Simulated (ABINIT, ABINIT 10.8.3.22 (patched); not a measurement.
# How slowly RPA converges: WN2 (P-6m2)

Aim: the RPA correlation energy of WN2 (P-6m2) as bands and response cutoff rise.

Program: ABINIT 10.8.3.22 (patched build). Level of theory: LDA and many-body steps on it, plane waves. Results are calculated unless marked as measured.

### Step 1. Starting point

It takes space group P-6m2 (No. 187, hexagonal). The conventional cell has a = 2.916 Å, b = 2.916 Å, c = 3.901 Å, α = 90.00°, β = 90.00°, γ = 120.00°. Nearest to W lie 6 N at 2.09 Å. Nearest to N lie 1 N at 1.42 Å and 3 W at 2.09 Å. Farther neighbours and most contacts between anions are not listed.

The cell and positions are those that the Materials Project relaxed with its own functionals (PBE, PBE+U or r2SCAN), kept fixed. Spin-orbit coupling is left out unless a step names it.

### Step 2. Empty states on the mesh, 3×3×4 mesh, 105 bands

This step: ABINIT 10.8.3.22 (patched build); DFT, LDA, plane waves, norm-conserving pseudopotentials.

The sums over transitions need many empty states on a uniform mesh; this step solves for them.

File run.abi:

```
acell 3*1.0 Angstrom
rprim 
  2.916411721865 -0.000000000017 0.000000000000
  -1.458205860918 2.525686639039 0.000000000000
  0.000000000000 0.000000000000 3.901108730000
ntypat 2
znucl 74 7
natom 3
typat 1 2 2
xred 
  0.666666666667 0.333333333333 0.500000000000
  0.000000000000 -0.000000000000 0.818249040000
  0.000000000000 -0.000000000000 0.181750960000
pp_dirpath "pseudos"
pseudos "W.upf, N.upf"
ecut 36
ngkpt 3 3 4
nshiftk 1
shiftk 0 0 0
kptopt 1
chksymbreak 0
iscf -2
irdden 1
istwfk *1
nband 105
nbdbuf 8
tolwfr 1e-09
nstep 60
prtvol 0
indata_prefix "in"
outdata_prefix "out"
tmpdata_prefix "tmp"
```

On the command line:

```console
$ abinit run.abi > log
```

Numbers of over 12 decimals in the logs are rounded to 6 here.

The program printed:

```text
.Version 10.8.3.22 of ABINIT. v10.8.2 released Aug 2026.

 Symmetries : space group P-6 m 2 (#187); Bravais hP (primitive hexag.)
[... echo of the input left out ...]
== DATASET  1 ==================================================================
-   mpi_nproc: 1, omp_nthreads: -1 (-1 if OMP is not activated)

--- !DatasetInfo
iteration_state: {dtset: 1, }
dimensions: {natom: 3, nkpt: 9, mband: 105, nsppol: 1, nspinor: 1, nspden: 1, mpw: 2041, }
cutoff_energies: {ecut:  36.0, pawecutdg:  -1.0, }
electrons: {nelect:   2.40000000E+01, charge:   0.00000000E+00, occopt:   1.00000000E+00, tsmear:   1.00000000E-02, }

 Real(R)+Recip(G) space primitive vectors, cartesian coordinates (Bohr,Bohr^-1):
 R(1)=  5.5112194  0.0000000  0.0000000  G(1)=  0.1814480  0.1047591  0.0000000
 R(2)= -2.7556097  4.7728560  0.0000000  G(2)=  0.0000000  0.2095182  0.0000000
 R(3)=  0.0000000  0.0000000  7.3720271  G(3)=  0.0000000  0.0000000  0.1356479
 Unit cell volume ucvol=  1.9391569E+02 bohr^3
 Angles (23,13,12)=  9.00000000E+01  9.00000000E+01  1.20000000E+02 degrees

 getcut: wavevector=  0.0000  0.0000  0.0000  ngfft=  30  30  40
         ecut(hartree)=     36.000   => boxcut(ratio)=   2.00889

--- Pseudopotential description ------------------------------------------------
- W Generated using ONCVPSP code by D. R. Hamann
- 74.00000  14.00000  180309                  znucl, zion, pspdat
12 -1012 3 -1 1380                            pspcod,pspxc,lmax,lloc,mmax
     nproj     2     2     2     2
  pspatm : epsatm=   11.27607432
         --- l  ekb(1:nproj) -->
             0   13.067706    1.861453
             1    9.142164    1.419943
             2    4.508223    0.515609
[...]
pspatm: atomic psp has been read  and splines computed

- N Generated using ONCVPSP code by D. R. Hamann
-  7.00000   5.00000  180309                  znucl, zion, pspdat
12 -1012 1 -1 1058                            pspcod,pspxc,lmax,lloc,mmax
     nproj     2     2     0     0
  pspatm : epsatm=    5.30777321
         --- l  ekb(1:nproj) -->
[...]
pspatm: atomic psp has been read  and splines computed

--------------------------------------------------------------------------------

================================================================================
 prteigrs : about to open file out_EIG
 Non-SCF case, kpt    1 (  0.00000  0.00000  0.00000), residuals and eigenvalues=
  7.42E-11  2.33E-10  1.04E-10  6.87E-10  1.88E-10  9.03E-10  3.94E-10  4.22E-10
  5.69E-10  1.66E-10  3.17E-10  9.08E-10  1.12E-10  1.41E-10  5.70E-10  9.44E-11
  3.30E-10  2.58E-10  2.38E-10  5.26E-10  1.39E-10  9.82E-10  1.35E-10  1.99E-10
[...]
1.10E-03
 -2.2248E+00 -9.0875E-01 -9.0088E-01 -9.0088E-01 -2.3169E-01  9.3134E-02
  1.0896E-01  2.9909E-01  2.9909E-01  4.4523E-01  4.4523E-01  4.7939E-01
  5.7168E-01  5.7168E-01  6.5309E-01  6.7890E-01  6.7890E-01  8.3292E-01
[...]
3.9252E+00  3.9411E+00  3.9965E+00  3.9965E+00  4.0036E+00  4.0036E+00
  4.1009E+00  4.2846E+00  4.2846E+00  4.3748E+00  4.4504E+00  4.4507E+00
[...]
prteigrs : prtvol=0 or 1, do not print more k-points.

--- !ResultsGS
iteration_state: {dtset: 1, }
comment   : Summary of ground state results
lattice_vectors:
- [  5.5112194,  -0.0000000,   0.0000000, ]
- [ -2.7556097,   4.7728560,   0.0000000, ]
- [  0.0000000,   0.0000000,   7.3720271, ]
lattice_lengths: [   5.51122,    5.51122,    7.37203, ]
lattice_angles: [ 90.000,  90.000, 120.000, ] # degrees, (23, 13, 12)
lattice_volume:   1.9391569E+02
convergence: {deltae:  0.000E+00, res2:  0.000E+00, residm:  9.982E-10, diffor:  0.000E+00, }
etotal    :  -9.67100233E+01
entropy   :   0.00000000E+00
fermie    :   5.22705550E-01
cartesian_stress_tensor: null
pressure_GPa: null
xred      :
- [  6.6667E-01,   3.3333E-01,   5.0000E-01,  W]
- [  3.3321E-13,  -3.3325E-13,   8.1825E-01,  N]
- [  3.3321E-13,  -3.3325E-13,   1.8175E-01,  N]
cartesian_forces: null
force_length_stats: {min: null, max: null, mean: null, }

 Integrated electronic density in atomic spheres:
 ------------------------------------------------
 Atom  Sphere_radius  Integrated_density
[...]
================================================================================

 ----iterations are completed or convergence reached----

 Mean square residual over all n,k,spin=   44.171E-11; max=  99.816E-11
 reduced coordinates (array xred) for    3 atoms
[...]
0.000000000000     -0.000000000000      0.818249040000
       0.000000000000     -0.000000000000      0.181750960000

 cartesian coordinates (angstrom) at end:
    1      1.458206     0.841896     1.950554
    2      1.46e-12    -8.4e-13     3.192078
    3      1.46e-12    -8.4e-13     0.709030
 length scales=  1.889726125908  1.889726125908  1.889726125908 bohr
              =  1.000000000000  1.000000000000  1.000000000000 angstroms
 prteigrs : about to open file out_EIG
 Eigenvalues (hartree) for nkpt=   9  k points:
 kpt#   1, nband=105, wtk=  0.02778, kpt=  0.0000  0.0000  0.0000 (reduced coord)
[...]
3.91309    3.92517    3.92517    3.94113    3.99651    3.99651    4.00356    4.00356
   4.10089    4.28465    4.28465    4.37483    4.45044    4.45066    4.53678    4.53905
   4.54854
 prteigrs : prtvol=0 or 1, do not print more k-points.

== END DATASET(S) ==============================================================
================================================================================

 -outvars: echo values of variables after computation  --------
            nband         105
             nkpt           9
          spgroup         187
 [... the other variables as echoed above ...]

 Calculation completed.
```

Run time: 52 s. Hardware: 1 MPI rank of Arm Neoverse V1, shared host; peak memory 0.09 GiB.

Numbers from this step:

| Property | Result |
| --- | --- |
| gap | 1.260 eV |
| k of the valence top | 0.3333, 0.3333, 0.5 |
| k of the conduction bottom | 0.3333, 0.3333, 0 |
| least direct gap | 1.652 eV |
| k points computed | 9 |
| lowest point of the top converged band, above the valence top | 97.3672 eV |

On this mesh the gap is 1.260 eV.

The density comes from a self-consistent run that is not shown.

### Step 3. RPA energy: 3×3×4 mesh, 26 bands, screening to 43.5 eV

The RPA dielectric matrix is built and inverted for each q.

This step: RPA screening on LDA, plane waves, norm-conserving pseudopotentials.

run.abi, as its differences from that of step 2:

```diff
@@ -21,10 +21,15 @@
 chksymbreak 0
-iscf -2
-irdden 1
 istwfk *1
-nband 105
-nbdbuf 8
-tolwfr 1e-09
-nstep 60
-prtvol 0
+occopt 1
+irdwfk 1
+optdriver 3
+nband 26
+ecuteps 1.6
+inclvkb 2
+awtr 1
+symchi 1
+gwcalctyp 1
+nfreqre 0
+nfreqim 8
+gwrpacorr 1
 indata_prefix "in"
```

On the command line:

```console
$ abinit run.abi > log
```

The program printed:

```text
.Version 10.8.3.22 of ABINIT. v10.8.2 released Aug 2026.

 Symmetries : space group P-6 m 2 (#187); Bravais hP (primitive hexag.)
[... echo of the input left out ...]
== DATASET  1 ==================================================================
-   mpi_nproc: 1, omp_nthreads: -1 (-1 if OMP is not activated)

--- !DatasetInfo
iteration_state: {dtset: 1, }
dimensions: {natom: 3, nkpt: 9, mband: 26, nsppol: 1, nspinor: 1, nspden: 1, mpw: 2041, }
cutoff_energies: {ecut:  36.0, pawecutdg:  -1.0, }
electrons: {nelect:   2.40000000E+01, charge:   0.00000000E+00, occopt:   1.00000000E+00, tsmear:   1.00000000E-02, }

 SCREENING: Calculation of the susceptibility and dielectric matrices

 Based on a program developped by R.W. Godby, V. Olevano, G. Onida, and L. Reining.
 Incorporated in ABINIT by V. Olevano, G.-M. Rignanese, and M. Torrent.
.Using double precision arithmetic ; gwpc =  8

[... cell and pseudopotentials left out ...]
--------------------------------------------------------------------------------

 ==== K-mesh for the wavefunctions ====
 Number of points in the irreducible wedge :     9
[... list of points left out ...]
 Together with 12 symmetry operations and time-reversal symmetry
 yields    36 points in the full Brillouin Zone.

 ==== Q-mesh for the screening function ====
 Number of points in the irreducible wedge :     9
[... list of points left out ...]
 Together with 12 symmetry operations and time-reversal symmetry
 yields    36 points in the full Brillouin Zone.

 setmesh: FFT mesh size selected  =    15x   15x   24
          total number of points  =         5400

 vcoul_init : cutoff-mode = AUXILIARY_FUNCTION
 q-points for optical limit:   1
     1)      0.000010    0.000020    0.000030

- screening: taking advantage of time-reversal symmetry
- Maximum band index for partially occupied states nbvw = 12
- Remaining bands to be divided among processors   nbcw = 14
- Number of bands treated by each node ~14

 Number of electrons calculated from density =   24.0000; Expected =   24.0000
 average of density, n =  0.123765
 r_s =    1.2448
 omega_plasma =   33.9355 [eV]

 calculating chi0 at frequencies [eV] :
  1    0.000000E+00    0.000000E+00
  2    0.000000E+00    1.343289E+03
  3    0.000000E+00    2.404413E+02
[...]
8    0.000000E+00    3.079585E+00
  9    0.000000E+00    5.512287E-01

--------------------------------------------------------------------------------
  q-point number  1        q = ( 0.000000, 0.000000, 0.000000) [r.l.u.]
--------------------------------------------------------------------------------
[... chi0 elements left out ...]
  [... further frequencies ...]

 For q-point:  0.000010 0.000020 0.000030
  dielectric constant =  17.5516
  dielectric constant without local fields =  18.5114

  Average fulfillment of the sum rule on Im[epsilon] for q-point    1 :     35.04  [%]
[... wings left out ...]
  q-point number  2        q = ( 0.333333, 0.000000, 0.000000) [r.l.u.]
--------------------------------------------------------------------------------
[... chi0 elements left out ...]
  [... further frequencies ...]

  Average fulfillment of the sum rule on Im[epsilon] for q-point    2 :     53.05  [%]

 [... 7 further q-points ...]
```

It took 5.4 s on 1 MPI rank; peak memory 0.12 GiB.

Numbers from this step:

| Quantity | Value |
| --- | --- |
| ε∞ with local fields, on this mesh, along the program's q direction | 17.55 |
| the same without local fields | 18.51 |
| plasma frequency | 33.94 eV |
| plane waves in the screening matrix | 23 |
| RPA correlation energy | -13.80 eV |

Local fields lower ε∞ by 5 %. On a Γ-centred mesh this coarse the value itself is usually too large, while a short band sum pulls it down.

### Step 4. RPA energy: 3×3×4 mesh, 42 bands, screening to 70.7 eV

run.abi, as its differences from that of step 3:

```diff
@@ -25,4 +25,4 @@
 optdriver 3
-nband 26
-ecuteps 1.6
+nband 42
+ecuteps 2.6
 inclvkb 2
```

On the command line:

```console
$ abinit run.abi > log
```

The program printed:

```text
.Version 10.8.3.22 of ABINIT. v10.8.2 released Aug 2026.

 Symmetries : space group P-6 m 2 (#187); Bravais hP (primitive hexag.)
[... echo of the input left out ...]
== DATASET  1 ==================================================================
-   mpi_nproc: 1, omp_nthreads: -1 (-1 if OMP is not activated)

--- !DatasetInfo
iteration_state: {dtset: 1, }
dimensions: {natom: 3, nkpt: 9, mband: 42, nsppol: 1, nspinor: 1, nspden: 1, mpw: 2041, }
cutoff_energies: {ecut:  36.0, pawecutdg:  -1.0, }
electrons: {nelect:   2.40000000E+01, charge:   0.00000000E+00, occopt:   1.00000000E+00, tsmear:   1.00000000E-02, }

 SCREENING: Calculation of the susceptibility and dielectric matrices

 Based on a program developped by R.W. Godby, V. Olevano, G. Onida, and L. Reining.
 Incorporated in ABINIT by V. Olevano, G.-M. Rignanese, and M. Torrent.
.Using double precision arithmetic ; gwpc =  8

[... cell and pseudopotentials left out ...]
--------------------------------------------------------------------------------

 ==== K-mesh for the wavefunctions ====
 Number of points in the irreducible wedge :     9
[...]
- Number of bands treated by each node ~30

 Number of electrons calculated from density =   24.0000; Expected =   24.0000
 average of density, n =  0.123765
 r_s =    1.2448
 omega_plasma =   33.9355 [eV]

 calculating chi0 at frequencies [eV] :
  1    0.000000E+00    0.000000E+00
  2    0.000000E+00    1.343289E+03
  3    0.000000E+00    2.404413E+02
[...]
8    0.000000E+00    3.079585E+00
  9    0.000000E+00    5.512287E-01

--------------------------------------------------------------------------------
  q-point number  1        q = ( 0.000000, 0.000000, 0.000000) [r.l.u.]
--------------------------------------------------------------------------------
[... chi0 elements left out ...]
  [... further frequencies ...]

 For q-point:  0.000010 0.000020 0.000030
  dielectric constant =  17.4626
  dielectric constant without local fields =  18.5962

  Average fulfillment of the sum rule on Im[epsilon] for q-point    1 :     56.72  [%]
[... wings left out ...]
  q-point number  2        q = ( 0.333333, 0.000000, 0.000000) [r.l.u.]
--------------------------------------------------------------------------------
[... chi0 elements left out ...]
  [... further frequencies ...]

  Average fulfillment of the sum rule on Im[epsilon] for q-point    2 :     72.01  [%]

 [... 7 further q-points ...]
```

The job ended after 11 s (1 MPI rank; peak memory 0.12 GiB).

This step gave:

| Item | Value |
| --- | --- |
| ε∞ with local fields, on this mesh, along the program's q direction | 17.46 |
| the same without local fields | 18.60 |
| plasma frequency | 33.94 eV |
| plane waves in the screening matrix | 41 |
| RPA correlation energy | -20.85 eV |

### Step 5. RPA energy: 3×3×4 mesh, 67 bands, screening to 108.8 eV

run.abi, as its differences from that of step 4:

```diff
@@ -25,4 +25,4 @@
 optdriver 3
-nband 42
-ecuteps 2.6
+nband 67
+ecuteps 4
 inclvkb 2
```

On the command line:

```console
$ abinit run.abi > log
```

The program printed:

```text
.Version 10.8.3.22 of ABINIT. v10.8.2 released Aug 2026.

 Symmetries : space group P-6 m 2 (#187); Bravais hP (primitive hexag.)
[... echo of the input left out ...]
== DATASET  1 ==================================================================
-   mpi_nproc: 1, omp_nthreads: -1 (-1 if OMP is not activated)

--- !DatasetInfo
iteration_state: {dtset: 1, }
dimensions: {natom: 3, nkpt: 9, mband: 67, nsppol: 1, nspinor: 1, nspden: 1, mpw: 2041, }
cutoff_energies: {ecut:  36.0, pawecutdg:  -1.0, }
[...]
[... chi0 elements left out ...]
  [... further frequencies ...]

 For q-point:  0.000010 0.000020 0.000030
  dielectric constant =  17.3369
  dielectric constant without local fields =  18.6128

  Average fulfillment of the sum rule on Im[epsilon] for q-point    1 :     73.81  [%]
[... wings left out ...]
  q-point number  2        q = ( 0.333333, 0.000000, 0.000000) [r.l.u.]
--------------------------------------------------------------------------------
[... chi0 elements left out ...]
  [... further frequencies ...]

  Average fulfillment of the sum rule on Im[epsilon] for q-point    2 :     83.47  [%]

 [... 7 further q-points ...]
```

Elapsed: 25 s, on 1 MPI rank; peak memory 0.16 GiB.

This step gave:

| Quantity | Value |
| --- | --- |
| ε∞ with local fields, on this mesh, along the program's q direction | 17.34 |
| the same without local fields | 18.61 |
| plasma frequency | 33.94 eV |
| plane waves in the screening matrix | 73 |
| RPA correlation energy | -27.00 eV |

### Step 6. RPA energy: 3×3×4 mesh, 97 bands, screening to 144.2 eV

run.abi, as its differences from that of step 5:

```diff
@@ -25,4 +25,4 @@
 optdriver 3
-nband 67
-ecuteps 4
+nband 97
+ecuteps 5.3
 inclvkb 2
```

On the command line:

```console
$ abinit run.abi > log
```

The program printed:

```text
.Version 10.8.3.22 of ABINIT. v10.8.2 released Aug 2026.

 Symmetries : space group P-6 m 2 (#187); Bravais hP (primitive hexag.)
[... echo of the input left out ...]
== DATASET  1 ==================================================================
-   mpi_nproc: 1, omp_nthreads: -1 (-1 if OMP is not activated)

--- !DatasetInfo
iteration_state: {dtset: 1, }
dimensions: {natom: 3, nkpt: 9, mband: 97, nsppol: 1, nspinor: 1, nspden: 1, mpw: 2041, }
cutoff_energies: {ecut:  36.0, pawecutdg:  -1.0, }
[...]
[... chi0 elements left out ...]
  [... further frequencies ...]

 For q-point:  0.000010 0.000020 0.000030
  dielectric constant =  17.0546
  dielectric constant without local fields =  18.6165

  Average fulfillment of the sum rule on Im[epsilon] for q-point    1 :     83.12  [%]
[... wings left out ...]
  q-point number  2        q = ( 0.333333, 0.000000, 0.000000) [r.l.u.]
--------------------------------------------------------------------------------
[... chi0 elements left out ...]
  [... further frequencies ...]

  Average fulfillment of the sum rule on Im[epsilon] for q-point    2 :     89.88  [%]

 [... 7 further q-points ...]
```

Elapsed: 48 s, on 1 MPI rank; peak memory 0.21 GiB.

Numbers from this step:

| Property | Result |
| --- | --- |
| ε∞ with local fields, on this mesh, along the program's q direction | 17.05 |
| the same without local fields | 18.62 |
| plasma frequency | 33.94 eV |
| plane waves in the screening matrix | 109 |
| RPA correlation energy | -31.43 eV |

### Step 7. RPA energy: 3×3×4 mesh, 42 bands, screening to 136.1 eV, 2 frequencies

run.abi, as its differences from that of step 6:

```diff
@@ -25,4 +25,4 @@
 optdriver 3
-nband 97
-ecuteps 5.3
+nband 42
+ecuteps 5
 inclvkb 2
@@ -32,3 +32,3 @@
 nfreqre 0
-nfreqim 8
+nfreqim 2
 gwrpacorr 1
```

On the command line:

```console
$ abinit run.abi > log
```

The program printed:

```text
.Version 10.8.3.22 of ABINIT. v10.8.2 released Aug 2026.

 Symmetries : space group P-6 m 2 (#187); Bravais hP (primitive hexag.)
[... echo of the input left out ...]
== DATASET  1 ==================================================================
-   mpi_nproc: 1, omp_nthreads: -1 (-1 if OMP is not activated)

--- !DatasetInfo
iteration_state: {dtset: 1, }
dimensions: {natom: 3, nkpt: 9, mband: 42, nsppol: 1, nspinor: 1, nspden: 1, mpw: 2041, }
cutoff_energies: {ecut:  36.0, pawecutdg:  -1.0, }
[...]
[... chi0 elements left out ...]
  [... further frequencies ...]

 For q-point:  0.000010 0.000020 0.000030
  dielectric constant =  16.9804
  dielectric constant without local fields =  18.5962

  Average fulfillment of the sum rule on Im[epsilon] for q-point    1 :     52.22  [%]
[... wings left out ...]
  q-point number  2        q = ( 0.333333, 0.000000, 0.000000) [r.l.u.]
--------------------------------------------------------------------------------
[... chi0 elements left out ...]
  [... further frequencies ...]

  Average fulfillment of the sum rule on Im[epsilon] for q-point    2 :     68.56  [%]

 [... 7 further q-points ...]
```

Wall time 13 s (1 MPI rank); peak memory 0.12 GiB.

Numbers from this step:

```
ε∞ with local fields, on this mesh, along the program's q direction : 16.98
the same without local fields                                       : 18.60
plasma frequency                                                    : 33.94 eV
plane waves in the screening matrix                                 : 109
RPA correlation energy                                              : -23.26 eV
```

### Step 8. The rungs together

Times are wall times on 1 MPI rank of Arm Neoverse V1, shared host, good to a factor of about two.

```csv
bands,cutoff (eV),plane waves,frequencies,E_c (eV/atom),time
26,43.5,23,8,-4.601,5.4 s
42,70.7,41,8,-6.952,11 s
67,108.8,73,8,-9.001,25 s
97,144.2,109,8,-10.478,48 s
42,136.1,109,2,-7.752,13 s
```

### Step 9. What came out

```
3×3×4 mesh, 26 bands, screening to 43.5 eV  : -4.601 eV/atom
3×3×4 mesh, 42 bands, screening to 70.7 eV  : -6.952 eV/atom
3×3×4 mesh, 67 bands, screening to 108.8 eV : -9.001 eV/atom
3×3×4 mesh, 97 bands, screening to 144.2 eV : -10.478 eV/atom
limit by the two highest rungs              : -13.29 eV/atom
```

What this shows: Rows off the diagonal of bands and cutoff are checks and stay out of the ladder. The energy is still falling: −1.477 eV/atom over the last rung. A line in cutoff^(−3/2) puts the limit near -13.29 eV/atom, 27 % beyond the top rung; the pair below gives -11.26, so the estimate is rough. The value holds the valence electrons of these pseudopotentials alone, on one mesh; differences between structures converge far faster than the total.

[Paths, hosts, dates, memory and timing lines, banners, echoed tables and standing remarks are left out of the program output.]

[Logs are printed without paths, hosts, clocks, repeated set-up lines and the standing remarks that a program may print on its own settings, such as how far it seeks lower states.]

[Runs of the session that timed out or met a known fault of the program may be left out.]

[Hosts, paths, dates, database ids (printed as entryN), source tags and the programs' standing remarks are cut or masked in the printed files.]

[G0W0 gaps are taken among the corrected bands and points alone; a level outside them can change the order at an edge.]

[Where the unnamed code stands beside ABINIT at settings called matched, ABINIT's density can come from a denser mesh and the files from another edition; pairs whose starting gaps differed by over 0.03 eV were left out, so agreement reads better than it is.]
